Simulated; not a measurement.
# The (001) face of MoSi2 (12-atom slab): surface electronic structure, part 2 of 3

Aim: the bands that angle-resolved photoemission would see on the (001) face of MoSi2 (12-atom slab), and the vacuum level.

DFT, PBE, plane-wave PAW, default files, scalar-relativistic.

So far, work function, upper face (eV): step 3 (relaxation) 4.49.

## Step 4: Bands by layer

This is the main run. States are solved along the surface zone's path and weighed by where they lie along the normal, since photoemission sees the top layers.

input.yaml reads:

```yaml
crystal:
  lattice:
    - [3.2, 0.0, 0.0]
    - [0.0, 3.2, 0.0]
    - [0.0, 0.0, 30.417074]
  atoms:
    - { symbol: Si, position: [0.5, 0.5, 0.7341660056] }
    - { symbol: Mo, position: [1.0, 1.0, 0.6934043803] }
    - { symbol: Si, position: [0.5, 0.5, 0.6512555319] }
    - { symbol: Si, position: [1.0, 1.0, 0.6080302135] }
    - { symbol: Mo, position: [0.5, 0.5, 0.564610094] }
    - { symbol: Si, position: [1.0, 1.0, 0.521450551] }
    - { symbol: Si, position: [0.5, 0.5, 0.478549449] }
    - { symbol: Mo, position: [1.0, 1.0, 0.435389906] }
    - { symbol: Si, position: [0.5, 0.5, 0.3919697865] }
    - { symbol: Si, position: [1.0, 1.0, 0.3487444681] }
    - { symbol: Mo, position: [0.5, 0.5, 0.3065956197] }
    - { symbol: Si, position: [1.0, 1.0, 0.2658339944] }
kpoints:
  mp_grid: { grid: [12, 12, 1] }
scf:
  occupations: { method: fermi_dirac, width: 0.05 }
  n_extra_bands: 11
hamiltonian:
  xc: pbe
  pseudopotentials: { kind: paw }
output:
  forces: true
  write_potential: true
  volumetric_format: []
  dos:
    projected: true
    de: 0.05
    e_range: [-30, 12]
    method: { smearing: { sigma: 0.15, scheme: gaussian } }
  eigenstates:
    kpoints:
      - [0.5, 0.5, 0.0]
      - [0.46428571, 0.46428571, 0.0]
      - [0.42857143, 0.42857143, 0.0]
      - [0.39285714, 0.39285714, 0.0]
      - [0.35714286, 0.35714286, 0.0]
      - [0.32142857, 0.32142857, 0.0]
      # [... 26 more points ...]
      - [0.5, 0.4, 0.0]
      - [0.5, 0.45, 0.0]
    e_range: [-8.0, 4.0]
    unfold:
      supercell_matrix: [[1, 0, 0], [0, 1, 0], [0, 0, 1]]
      layers:
        axis: 3
        edges: [0.134329, 0.327669, 0.438164, 0.561836, 0.67233, 0.86567]
```

Command:

```console
> dft run input.yaml --threads 4 --pin off --max-ram 14336MiB --backend cpu --events-out ev --progress --plain --runs-dir out
```

Numbers of over 12 decimals in the logs are rounded to 6 here.

What it wrote:

```text
[...]
Crystal: 12 atoms, lattice volume = 311.471 Å³
Basis set: ecut = 420 eV, 6117 PW (Γ), exchange–correlation on 48×48×432 points (8 copies of the dense FFT grid, shifted against one another)
Bands: 55, of which v1, the nominal top of the filled ones, is band 44 counted from 1 (43 counted from 0)
Symmetry: 16 space group operations
[...]
k-points: 28 of 144
[...]
SCF iter   1: F=—  HF=-24913.517058 eV  |F-HF|=—  |Δ(HF+E_count)|=         —  Δρ=4.78e-3  dr2=1.15e-1  ethr=1.77e-3  ⟨swp⟩=10.5  Hψ=8870  notcnv=0  defer=24
[...]
SCF iter  10: F=-24913.507000 eV  HF=-24913.507000 eV  |F-HF|=3.36e-8  |Δ(HF+E_count)|=   4.04e-9  Δρ=2.32e-6  dr2=4.24e-8  ethr=1.14e-10  ⟨swp⟩=23.0  Hψ=14343  notcnv=0
SCF 1 converged in 10 iterations: F = -24913.507000 eV  dr2 = 4.24e-8
[...]
WARN: The output density's exchange-correlation potential varies sharply where the density is thin. Do not read a vacuum level from v_tot or v_xc, or from such a field of the output density. On a cell that repeats whose density bears no net charge and no dipole along the vacuum's axis use v_es (v_loc + v_h of the components); under efield.dipole_correction with no amplitude use v_es + v_field, which holds any externa [...]
SCF converged after 10 iterations
Free energy (F): -24913.507000 eV
[...]
Internal energy: -24913.487075 eV  (E = F + TS)
E sigma→0 (E₀):  -24913.497037 eV
Entropy (-TS):   -0.019925 eV (-1.660 meV/atom)
Fermi energy:    6.071467 eV
[...]
--- Forces (eV/Å), atoms counted from 1 ---
  atom   1  Si    -0.00000000     0.00000000     0.01966291
  atom   2  Mo    -0.00000000     0.00000000     0.00277408
  atom   3  Si    -0.00000000     0.00000000    -0.03932703
  atom   4  Si    -0.00000000     0.00000000    -0.04520502
  atom   5  Mo    -0.00000000    -0.00000000     0.08093075
  atom   6  Si    -0.00000000     0.00000000     0.31989807
  atom   7  Si    -0.00000000     0.00000000    -0.31989807
  atom   8  Mo    -0.00000000    -0.00000000    -0.08093075
  atom   9  Si    -0.00000000     0.00000000     0.04520502
  atom  10  Si    -0.00000000     0.00000000     0.03932703
  atom  11  Mo    -0.00000000     0.00000000    -0.00277408
  atom  12  Si    -0.00000000     0.00000000    -0.01966291
  max |Σ_I F_I| component: 7.98e-25 eV/Å
--- Band table (eV; the first three rows and the last of 28) ---
  k-point 0: bands = [... 40 lower, 6.5087, 6.5087, 6.5672, 6.5711, 6.6806, 6.7441, 7.1266, 7.2227, ... 7 higher]
  k-point 1: bands = [... 40 lower, 5.9362, 6.1073, 6.2198, 6.2816, 6.4485, 7.0714, 7.2570, 7.2732, ... 7 higher]
  k-point 2: bands = [... 40 lower, 5.3029, 5.6065, 5.6890, 5.7278, 6.4592, 6.9152, 7.1858, 7.6377, ... 7 higher]
  k-point 27: bands = [... 40 lower, 4.4900, 4.4900, 4.8529, 4.8529, 6.5588, 6.5588, 8.1114, 8.1114, ... 7 higher]
```

Elapsed: 47 s, on 4 threads of Intel Xeon at 2.50GHz (Skylake/Cascade Lake), shared host; peak memory 1 GiB.

Numbers from this step:

```yaml
free_energy: -24913.5070 eV
energy_at_zero_smearing: -24913.4970 eV
smearing_term_ts: 0.01993 eV
fermi_energy: 6.071 eV
share_of_occupied_states_in_no_projected_shell: 0.0151 of the occupied states in the window
dos_at_the_fermi_level: 2.717 states/eV/cell
work_function_upper_face: 4.465 eV
work_function_lower_face: 4.465 eV
```

A(k,E), total over k along the path and E. Zero: Fermi level.

Ten even steps from '_' (0.1 eV⁻¹) to '@' (10.0 eV⁻¹), each cell a mean:
```
****++----....--======------==--..--::--::__..--====##++**************
--==++++::..----::--::::::..__..----==::::==++--::::--++--====--====--
____..--++++::::====**++------------::--==--____________--::----..____
________..::::--..____..==++==++==--::::::________________..__________
------::::::--..........::++@@++::::::------________________..::------
______......__________..====..==++..____....==--::--==++==--::________
__________::--::....::++==::::::==**--------==++##**--::::--::________
____..----..__..::::==++::....::::====::::::::..__..--..____..--..____
++**++::________..****--------------==++::..__________--::____..++**++
++==------====##%%========++**++==++**%%@@**==------====++**==++====++
--::==++####%%**++++==++****++**##**++++**@@@@@@%%@@@@%%##****--::::--
..::--==++==++++++==++++======--::::::::::::------::::--==**==**==::..
--====**++++--::----====++++++++==::--::__....::----------==**--====--
%%**++==--::--::..::====..______::--__..--::..::--::..____..--==++**%%
__..::::::::....--++..____________::--..::--::......------====**--____
..::::..__..::==++..________________::::..::--..____..----::....++--..
::--::..::--==--____..................::..__..::----::..__________--::
++--::--====--............::::::......__......::::::------::......::++
++==----::____________________________............__________..::::--++
--==::::..........______________________..______________________--++--
__..::______________........................________________::----..__
____............__________________________::....::::::::--::..--______
```
Columns: k along the path (Å⁻¹) from 0 to 3.35; rows upwards: E (eV) from -7.7 to 2.65.

A(k,E), top over k along the path and E. Zero: Fermi level.

Values in eV⁻¹, 12 rows by 16 columns, each cell a mean:
```
1.25 1.01 0.47 0.59 0.71 0.69 0.53 0.60 0.55 0.35 0.84 0.93 1.07 1.21 1.16 1.24
0.14 0.42 0.62 0.85 1.10 1.10 1.14 1.02 0.88 0.80 0.18 0.07 0.17 0.39 0.36 0.14
0.51 0.59 0.72 0.46 0.22 0.40 1.39 0.80 0.65 0.86 0.52 0.17 0.30 0.57 0.59 0.51
0.08 0.20 0.68 0.55 0.36 0.99 0.60 1.05 0.68 0.58 1.14 1.53 1.45 1.06 0.29 0.08
0.81 0.80 0.31 0.31 0.94 0.82 0.50 0.60 1.08 0.55 0.24 0.23 0.18 0.16 0.72 0.82
0.65 0.60 0.73 0.87 0.93 0.61 0.58 0.62 0.82 1.46 1.56 1.46 1.26 0.80 0.57 0.63
0.51 0.86 1.27 1.44 1.07 0.79 0.88 0.74 0.68 0.36 0.52 0.59 0.51 0.57 0.64 0.54
1.54 1.08 0.50 0.39 0.35 0.35 0.19 0.34 0.41 0.64 0.44 0.40 0.46 0.82 1.24 1.51
0.27 0.28 0.33 0.41 0.33 0.17 0.09 0.12 0.39 0.53 0.44 0.30 0.66 0.75 0.49 0.30
0.19 0.29 0.37 0.26 0.29 0.53 0.66 0.58 0.26 0.16 0.37 0.57 0.33 0.14 0.09 0.18
0.19 0.18 0.17 0.16 0.11 0.05 0.05 0.05 0.10 0.12 0.12 0.08 0.06 0.05 0.17 0.20
0.03 0.16 0.17 0.13 0.08 0.12 0.12 0.12 0.12 0.19 0.25 0.59 0.66 0.56 0.24 0.02
```
Columns: k along the path (Å⁻¹) from 0 to 3.35; rows upwards: E (eV) from -7.7 to 2.65.

A(k,E), middle over k along the path and E. Zero: Fermi level.

Values in eV⁻¹, 12 rows by 16 columns, each cell a mean:
```
1.22 0.99 0.51 0.96 0.92 0.70 0.63 0.62 0.91 0.62 0.76 0.93 1.36 1.19 1.10 1.21
0.16 0.60 0.91 0.39 0.51 0.69 0.62 0.64 0.52 0.62 0.20 0.08 0.35 0.65 0.50 0.16
0.42 0.34 0.33 0.37 0.34 0.46 1.20 0.76 0.42 0.20 0.10 0.06 0.07 0.21 0.35 0.42
0.09 0.09 0.14 0.26 0.41 1.00 0.58 0.84 0.82 0.58 0.82 0.94 0.27 0.15 0.09 0.09
0.89 0.56 0.28 0.41 1.22 0.80 0.72 0.76 0.87 0.70 0.34 0.23 0.85 0.36 0.50 0.90
0.86 1.32 2.03 2.04 1.31 1.27 1.69 1.75 1.79 1.94 1.67 1.54 1.52 1.71 1.11 0.83
0.70 1.04 0.77 0.57 0.67 1.36 1.28 0.89 0.59 0.59 0.77 0.85 1.08 1.60 1.34 0.74
0.73 0.60 0.56 0.58 1.23 0.60 0.20 0.56 0.40 0.32 0.47 0.53 0.38 0.44 0.83 0.71
0.33 0.70 0.70 1.26 0.48 0.10 0.05 0.09 0.54 0.39 0.52 0.42 0.47 0.23 0.57 0.35
1.54 0.81 0.98 0.44 0.23 0.21 0.20 0.22 0.39 0.47 0.30 0.64 0.66 0.81 0.77 1.59
1.23 0.74 0.32 0.21 0.15 0.05 0.04 0.05 0.16 0.44 0.31 0.07 0.07 0.12 0.33 1.18
0.24 0.49 0.40 0.37 0.16 0.23 0.26 0.24 0.19 0.31 0.08 0.03 0.05 0.06 0.78 0.22
```
Columns: k along the path (Å⁻¹) from 0 to 3.35; rows upwards: E (eV) from -7.7 to 2.65.

Peaks of A(k,E) at the labelled points: for each region the eleven nearest the zero at most, each over 6 % of that point's highest, and the highest may be left out; weight and spread sum the levels within three half widths or 0.3 eV, so near peaks share levels. Peaks of the spectral function, the first 40 of 85 rows:

| point | weight on | E (eV) | A (1/eV) | weight near the peak | rms spread of levels (eV) |
| --- | --- | --- | --- | --- | --- |
| M | total | -5.78 | 13.39 | 4 | 0 |
| M | total | -4.92 | 6.73 | 2 | 0 |
| M | total | -3.54 | 17.91 | 6 | 0.027 |
| M | total | -2.48 | 6.769 | 2 | 0 |
| M | total | -1.78 | 8.033 | 4 | 0.104 |
| M | total | -1.58 | 8.177 | 4 | 0.104 |
| M | total | -1.22 | 7.139 | 2 | 0 |
| M | total | 0.48 | 6.474 | 2 | 0 |
| M | total | 2.04 | 7.155 | 2 | 0 |
| M | total | 2.46 | 12.85 | 4 | 0.015 |
| M | top | -6.16 | 0.4 | 0.108 | 0 |
| M | top | -5.78 | 0.492 | 0.139 | 0 |
| M | top | -4.92 | 0.762 | 0.225 | 0 |
| M | top | -3.56 | 5.293 | 1.817 | 0.031 |
| M | top | -2.48 | 0.818 | 0.226 | 0 |
| M | top | -1.58 | 2.466 | 1.011 | 0.096 |
| M | top | -1.22 | 0.731 | 0.163 | 0 |
| M | top | 0.48 | 1.565 | 0.486 | 0 |
| M | top | 2.04 | 1.28 | 0.341 | 0 |
| M | top | 2.44 | 3.144 | 0.964 | 0 |
| M | middle | -5.78 | 5.805 | 1.796 | 0 |
| M | middle | -4.92 | 0.599 | 0.152 | 0 |
| M | middle | -3.54 | 2.953 | 0.93 | 0.015 |
| M | middle | -2.48 | 2.751 | 0.85 | 0 |
| M | middle | -1.78 | 0.845 | 0.301 | 0.098 |
| M | middle | -1.58 | 0.669 | 0.301 | 0.098 |
| M | middle | -1.22 | 2.529 | 0.77 | 0 |
| M | middle | 0.48 | 1.327 | 0.409 | 0 |
| M | middle | 2.04 | 1.729 | 0.496 | 0 |
| M | middle | 2.46 | 2.556 | 0.773 | 0 |
| Γ | total | -2.94 | 5.315 | 2 | 0.081 |
| Γ | total | -2.64 | 4.949 | 4 | 0.232 |
| Γ | total | -2.36 | 7.81 | 3 | 0.126 |
| Γ | total | -1.96 | 12.72 | 4 | 0.026 |
| Γ | total | -1.38 | 7.033 | 2 | 0 |
| Γ | total | -0.56 | 6.756 | 2 | 0 |
| Γ | total | 0.48 | 13.8 | 6 | 0.087 |
| Γ | total | 1.1 | 6.415 | 2 | 0.048 |
| Γ | total | 1.44 | 7.271 | 3 | 0.134 |
| Γ | total | 2.46 | 6.965 | 3 | 0.13 |

The DOS has structure finer than the step of the table below, so its rows give means over 0.5 eV, whole bins alone (the curve runs from -15.0 to 2.73 eV). Peaks (eV: height): total -3.98: 7.31, -1.98: 16.1, -0.38: 7.37, 2.33: 11.3; Mo 4d -2.17: 9.15, -0.38: 5.00, 2.33: 7.39; Si 3p -5.78: 2.94, -3.98: 3.67, -1.88: 6.17, 0.62: 1.87; Si 3s -8.78: 2.50, -7.78: 1.93, -6.97: 1.26, -5.67: 0.800; Mo 5s -12.68: 0.313, -12.18: 0.326, -11.88: 0.308, -9.88: 0.276.

* holds the states left over by the projection beside any projected weight of its own. DOS against E, zero at the Fermi level; means over each step; values in states/eV/cell:

| E (eV) | total | Mo 4d | Si 3p | Si 3s | Mo 5s | Mo 5p* |
| --- | --- | --- | --- | --- | --- | --- |
| -14.0 | 0 | 0 | 0 | 0 | 0 | 0 |
| -13.5 | 0.0135 | 4.6e-5 | 6.0e-4 | 0.00682 | 0.00603 | 3.6e-5 |
| -13.0 | 0.354 | 0.00182 | 0.0284 | 0.179 | 0.144 | 0.00163 |
| -12.5 | 0.812 | 0.00786 | 0.118 | 0.413 | 0.265 | 0.00720 |
| -12.0 | 1.22 | 0.0230 | 0.256 | 0.631 | 0.292 | 0.0175 |
| -11.5 | 1.44 | 0.0501 | 0.375 | 0.736 | 0.252 | 0.0260 |
| -11.0 | 1.42 | 0.0804 | 0.420 | 0.715 | 0.181 | 0.0286 |
| -10.5 | 1.83 | 0.140 | 0.573 | 0.901 | 0.184 | 0.0362 |
| -10.0 | 2.21 | 0.219 | 0.672 | 1.05 | 0.230 | 0.0407 |
| -9.5 | 3.19 | 0.396 | 0.904 | 1.58 | 0.238 | 0.0640 |
| -9.0 | 4.20 | 0.867 | 0.953 | 2.12 | 0.176 | 0.0781 |
| -8.5 | 3.49 | 0.645 | 0.916 | 1.75 | 0.106 | 0.0718 |
| -8.0 | 2.80 | 0.618 | 0.845 | 1.21 | 0.0873 | 0.0440 |
| -7.5 | 3.02 | 0.785 | 0.906 | 1.24 | 0.0568 | 0.0373 |
| -7.0 | 3.03 | 0.836 | 1.05 | 1.05 | 0.0564 | 0.0350 |
| -6.5 | 1.47 | 0.433 | 0.634 | 0.369 | 0.0248 | 0.0143 |
| -6.0 | 3.13 | 0.756 | 1.79 | 0.405 | 0.134 | 0.0435 |
| -5.5 | 3.96 | 0.976 | 2.21 | 0.560 | 0.147 | 0.0678 |
| -5.0 | 4.07 | 1.28 | 2.01 | 0.558 | 0.158 | 0.0691 |
| -4.5 | 4.92 | 1.64 | 2.39 | 0.637 | 0.153 | 0.0927 |
| -4.0 | 6.01 | 2.19 | 3.00 | 0.437 | 0.229 | 0.148 |
| -3.5 | 5.83 | 2.63 | 2.40 | 0.477 | 0.173 | 0.154 |
| -3.0 | 7.65 | 4.05 | 2.77 | 0.483 | 0.145 | 0.204 |
| -2.5 | 12.1 | 6.72 | 4.40 | 0.545 | 0.126 | 0.328 |
| -2.0 | 15.1 | 8.54 | 5.55 | 0.427 | 0.0905 | 0.478 |
| -1.5 | 6.46 | 3.71 | 2.28 | 0.253 | 0.0258 | 0.190 |
| -1.0 | 3.85 | 2.37 | 1.05 | 0.319 | 0.0137 | 0.0983 |
| -0.5 | 6.14 | 4.14 | 1.40 | 0.415 | 0.0221 | 0.171 |
| 0.0 | 3.92 | 2.34 | 1.14 | 0.288 | 0.0190 | 0.128 |
| 0.5 | 4.48 | 2.04 | 1.73 | 0.496 | 0.0540 | 0.156 |
| 1.0 | 3.17 | 1.24 | 1.39 | 0.378 | 0.0326 | 0.122 |
| 1.5 | 5.95 | 2.80 | 2.30 | 0.553 | 0.0562 | 0.244 |
| 2.0 | 8.18 | 4.92 | 2.12 | 0.705 | 0.0885 | 0.343 |

This run's widths, added to any smearing of the DOS itself: Gaussian 0.45 eV, Lorentzian 0.05 eV plus 0.05 an eV of depth. Intensity against binding energy, zero at the Fermi level; values in % of the maximum within 13 eV:

| binding energy (eV) | 21.2 eV | 60 eV | 1486.7 eV | 8047.8 eV | 9251.7 eV |
| --- | --- | --- | --- | --- | --- |
| -1.0 | 0.813 | 0.989 | 0.879 | 1.18 | 1.24 |
| -0.5 | 1.78 | 2.18 | 1.82 | 2.20 | 2.26 |
| 0.0 | 23.4 | 28.9 | 22.2 | 22.8 | 22.9 |
| 0.5 | 51.9 | 61.8 | 50.6 | 53.8 | 54.3 |
| 1.0 | 34.8 | 40.4 | 35.8 | 40.1 | 40.8 |
| 1.5 | 52.6 | 54.2 | 52.8 | 53.4 | 53.3 |
| 2.0 | 97.1 | 97.6 | 96.5 | 95.0 | 94.6 |
| 2.5 | 78.8 | 78.9 | 81.6 | 87.6 | 88.6 |
| 3.0 | 52.0 | 59.4 | 54.2 | 65.3 | 67.4 |
| 3.5 | 37.4 | 50.6 | 40.0 | 54.9 | 57.8 |
| 4.0 | 29.5 | 45.8 | 33.1 | 50.3 | 53.7 |
| 4.5 | 23.4 | 39.1 | 28.4 | 48.6 | 52.5 |
| 5.0 | 17.8 | 28.9 | 23.0 | 43.1 | 46.9 |
| 5.5 | 13.9 | 23.2 | 19.5 | 39.2 | 42.9 |
| 6.0 | 10.6 | 17.2 | 15.7 | 33.4 | 36.7 |
| 6.5 | 8.26 | 14.3 | 13.6 | 32.0 | 35.1 |
| 7.0 | 10.3 | 20.0 | 18.7 | 48.1 | 53.1 |
| 7.5 | 10.7 | 24.0 | 21.1 | 58.3 | 64.6 |
| 8.0 | 9.48 | 22.7 | 21.1 | 62.9 | 70.1 |
| 8.5 | 9.29 | 24.1 | 23.5 | 75.0 | 83.8 |
| 9.0 | 9.81 | 25.7 | 25.6 | 84.5 | 94.7 |
| 9.5 | 6.77 | 19.5 | 20.2 | 71.8 | 81.0 |
| 10.0 | 4.19 | 13.0 | 14.6 | 55.9 | 63.3 |
| 10.5 | 2.71 | 8.77 | 11.2 | 45.2 | 51.4 |
| 11.0 | 1.62 | 6.55 | 9.22 | 39.6 | 45.2 |
| 11.5 | - | 5.43 | 8.15 | 37.6 | 43.2 |
| 12.0 | - | 4.25 | 6.70 | 33.0 | 38.0 |
| 12.5 | - | 2.92 | 4.82 | 25.0 | 28.9 |
| 13.0 | - | 1.69 | 2.86 | 15.0 | 17.5 |
| 13.5 | - | 0.903 | 1.40 | 6.86 | 7.94 |
| 14.0 | - | 0.574 | 0.786 | 3.50 | 4.03 |
| 14.5 | - | 0.427 | 0.545 | 2.26 | 2.59 |

Maxima picked by a test of local sharpness, so broad peaks and shoulders can be missing; peaks within 0.45 eV of a curve's cut are left out. Valence peaks, by row:

| photon energy (eV) | binding energy (eV) | height (% of the maximum within 13 eV) | main shell | its share (%) |
| --- | --- | --- | --- | --- |
| 21.2 | 8.85 | 10.06 | Mo 4d | 84.34 |
| 21.2 | 2.1 | 100 | Mo 4d | 97.31 |
| 21.2 | 0.4 | 53.39 | Mo 4d | 97.77 |
| 60 | 8.85 | 26.23 | Si 3s | 59.03 |
| 60 | 7.7 | 24.89 | Si 3s | 55.18 |
| 60 | 2.1 | 100 | Mo 4d | 72.7 |
| 60 | 0.4 | 63.59 | Mo 4d | 68.61 |
| 1487 | 8.85 | 26.01 | Si 3s | 63.84 |
| 1487 | 7.75 | 22.07 | Si 3s | 55.91 |
| 1487 | 2.15 | 100 | Mo 4d | 89.19 |
| 1487 | 0.45 | 51.52 | Mo 4d | 88.56 |
| 8048 | 8.9 | 85.22 | Si 3s | 83.56 |
| 8048 | 7.8 | 63.52 | Si 3s | 82.39 |
| 8048 | 5.6 | 39.34 | Si 3s | 57.55 |
| 8048 | 2.2 | 100 | Mo 4d | 69.49 |
| 8048 | 0.45 | 54.35 | Mo 4d | 64.94 |
| 9252 | 8.9 | 95.4 | Si 3s | 83.98 |
| 9252 | 7.85 | 70.58 | Si 3s | 83.44 |
| 9252 | 5.6 | 43.08 | Si 3s | 59.12 |
| 9252 | 2.2 | 100 | Mo 4d | 65.81 |
| 9252 | 0.45 | 54.73 | Mo 4d | 61.05 |

From the Fermi level. Planar mean, electrostatic potential against z:

z (Å), planar mean, electrostatic potential (eV) and a bar from the least value:
```
        0        4.5 ##############################
        1        4.5 ##############################
        2        4.5 ##############################
        3        4.5 ##############################
        4        4.5 ##############################
        5        4.5 ##############################
        6        4.3 ##############################
        7        2.3 ###########################
        8      -10.2 #########
        9      -14.6 ##
       10      -10.8 ########
       11       -9.0 ##########
       12      -10.9 ########
       13      -14.9 ##
       14      -10.2 #########
       15       -8.8 ###########
       16      -10.8 ########
       17      -15.5 #
       18       -9.9 #########
       19       -8.3 ############
       20      -10.8 ########
       21      -16.2 
       22      -11.1 #######
       23       -1.9 #####################
       24        4.0 #############################
       25        4.4 ##############################
       26        4.5 ##############################
       27        4.5 ##############################
       28        4.5 ##############################
       29        4.5 ##############################
       30        4.5 ##############################
```

(Continued in part 3 of 3.)

[Logs are printed without paths, hosts, clocks, repeated set-up lines and the standing remarks that a program may print on its own settings, such as how far it seeks lower states.]

[Hosts, paths, dates, database ids (printed as entryN), source tags and the programs' standing remarks are cut or masked in the printed files.]

[Maps of the electrostatic potential energy from the program leave out the sawtooth potential of an applied field or a dipole correction, so their vacuum need not be flat; work functions include it.]
